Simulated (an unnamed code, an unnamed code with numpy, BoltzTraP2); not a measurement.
## NaH: hole mobility, acoustic against temperature, fitted and tested on a withheld row

System: NaH, 1 Na and 1 H in the cell, space group Fm-3m. Cell as run: a = 3.388, b = 3.388, c = 3.388 Å, angles 60.0, 60.0, 60.0°, 2 atoms. From the study “NaH: polar coupling, polarons and model mobilities”.

Method: DFT PBEsol, scalar-relativistic, plane waves, PAW (unnamed code). Settings shared by all rows: cutoff 420 eV. The relaxation-time mobilities include in-scattering, computed again from the inputs after a first pass without it. The continuum model cannot tell whether a carrier traps itself on a few atoms, as holes do in many halides and oxides. Two models stand side by side: the polaron model dresses the carrier and counts polar modes alone, while the relaxation-time model keeps the bare mass and adds acoustic and impurity scattering, so their mobilities need not agree. Hellwarth's formula also reads low where kT is well under the phonon energy, by about 3kT/2ħω. These are closed-form models on parabolic, isotropic bands, good for trends.

Models at n = N_ionised = 1e16 cm^-3; no intervalley or optical deformation scattering.

The table, with one value held back:

```
temperature (K)  hole mobility, acoustic (cm²/Vs)
            100                              2370
            150                              1290
            200                               839
            300                               456
            400                               297
            500                                 ?
            700                               128
```

Q: What hole mobility, acoustic should the row at temperature = 500 K hold? Fit a suitable law to the other rows.

**Law.** Phonon-limited mobilities often follow a power of the temperature over a limited range, a straight line of ln μ against ln T. Only rows from 200 K up are used. In symbols, ln μ = c0 + c1 ln T, with hole mobility, acoustic in cm²/Vs.

**Fit.** Least squares on 4 rows: the means are 5.88617 for ln T and 5.8501 for ln μ; the sums about the means are Sxx = 0.832076 and Sxy = -1.24838. So c1 = Sxy/Sxx = -1.5003 and c0 = 5.8501 − c1 × 5.88617 = 14.681.

| temperature (K) | ln T | ln μ | computed | fit | computed − fit |
| --- | --- | --- | --- | --- | --- |
| 200 | 5.2983 | 6.7322 | 839 | 838.8 | 0.2 |
| 300 | 5.7038 | 6.1225 | 456 | 456.5 | -0.5 |
| 400 | 5.9915 | 5.6937 | 297 | 296.5 | 0.5 |
| 700 | 6.5511 | 4.8520 | 128 | 128.0 | 0.0 |

The exponent is c1 = -1.5, so μ goes as T^-1.5 over this range. This recovers the T^(−3/2) law that the deformation-potential formula has built in.

**Prediction.** At temperature = 500 K, ln T = 6.2146, the fit gives ln μ = 5.3572, so the law predicts 212.1 cm²/Vs. The computed value is 212 cm²/Vs, within one unit of its last digit of the prediction. The row lies between fitted rows, so this is an interpolation.

Wall times in the study that this comes from, which may hold more runs than are used here (PBEsol, NaH, 2 atoms), all on 2 threads of Arm Neoverse V2, shared host:

| program | run | k-mesh | cutoff | dense mesh | runs | wall time |
| --- | --- | --- | --- | --- | --- | --- |
| unnamed code | SCF | 6×6×6 | 420 eV | – | 1 | 0.29 s |
| unnamed code | cell relaxation | 8×8×8 | 420 eV | – | 2 | 0.67 to 1.3 s each |
| unnamed code | SCF, dense-mesh levels and bands, from a saved state | 8×8×8 | 420 eV | 24×24×24 | 1 | 1.9 s |
| unnamed code | SCF and states at listed k-points, from a saved state | 8×8×8 | 420 eV | – | 1 | 0.94 s |
| BoltzTraP2 | BoltzTraP2 interpolation and integration | – | – | 24×24×24 | 2 | 5.7 to 7.5 s each |
| unnamed code | SCF and states at listed k-points | 6×6×6 | 420 eV | – | 6 | 0.41 to 0.52 s each |
| unnamed code | DFPT phonons | 8×8×8 | 420 eV | – | 1 | 6 s |
| unnamed code | SCF | 8×8×8 | 1197.3 eV | – | 1 | 0.86 s |
| unnamed code | SCF, dense-mesh levels and bands, from a saved state | 8×8×8 | 1197.3 eV | 24×24×24 | 1 | 7 s |
| unnamed code | SCF and states at listed k-points, from a saved state | 8×8×8 | 1197.3 eV | – | 1 | 2.9 s |

[Launcher and loader lines and one remark on files are left out of these logs.]

[Logs are printed without paths, hosts, clocks, repeated set-up lines and the standing remarks that a program may print on its own settings, such as how far it seeks lower states.]

[Hosts, paths, dates, database ids (printed as entryN), source tags and the programs' standing remarks are cut or masked in the printed files.]
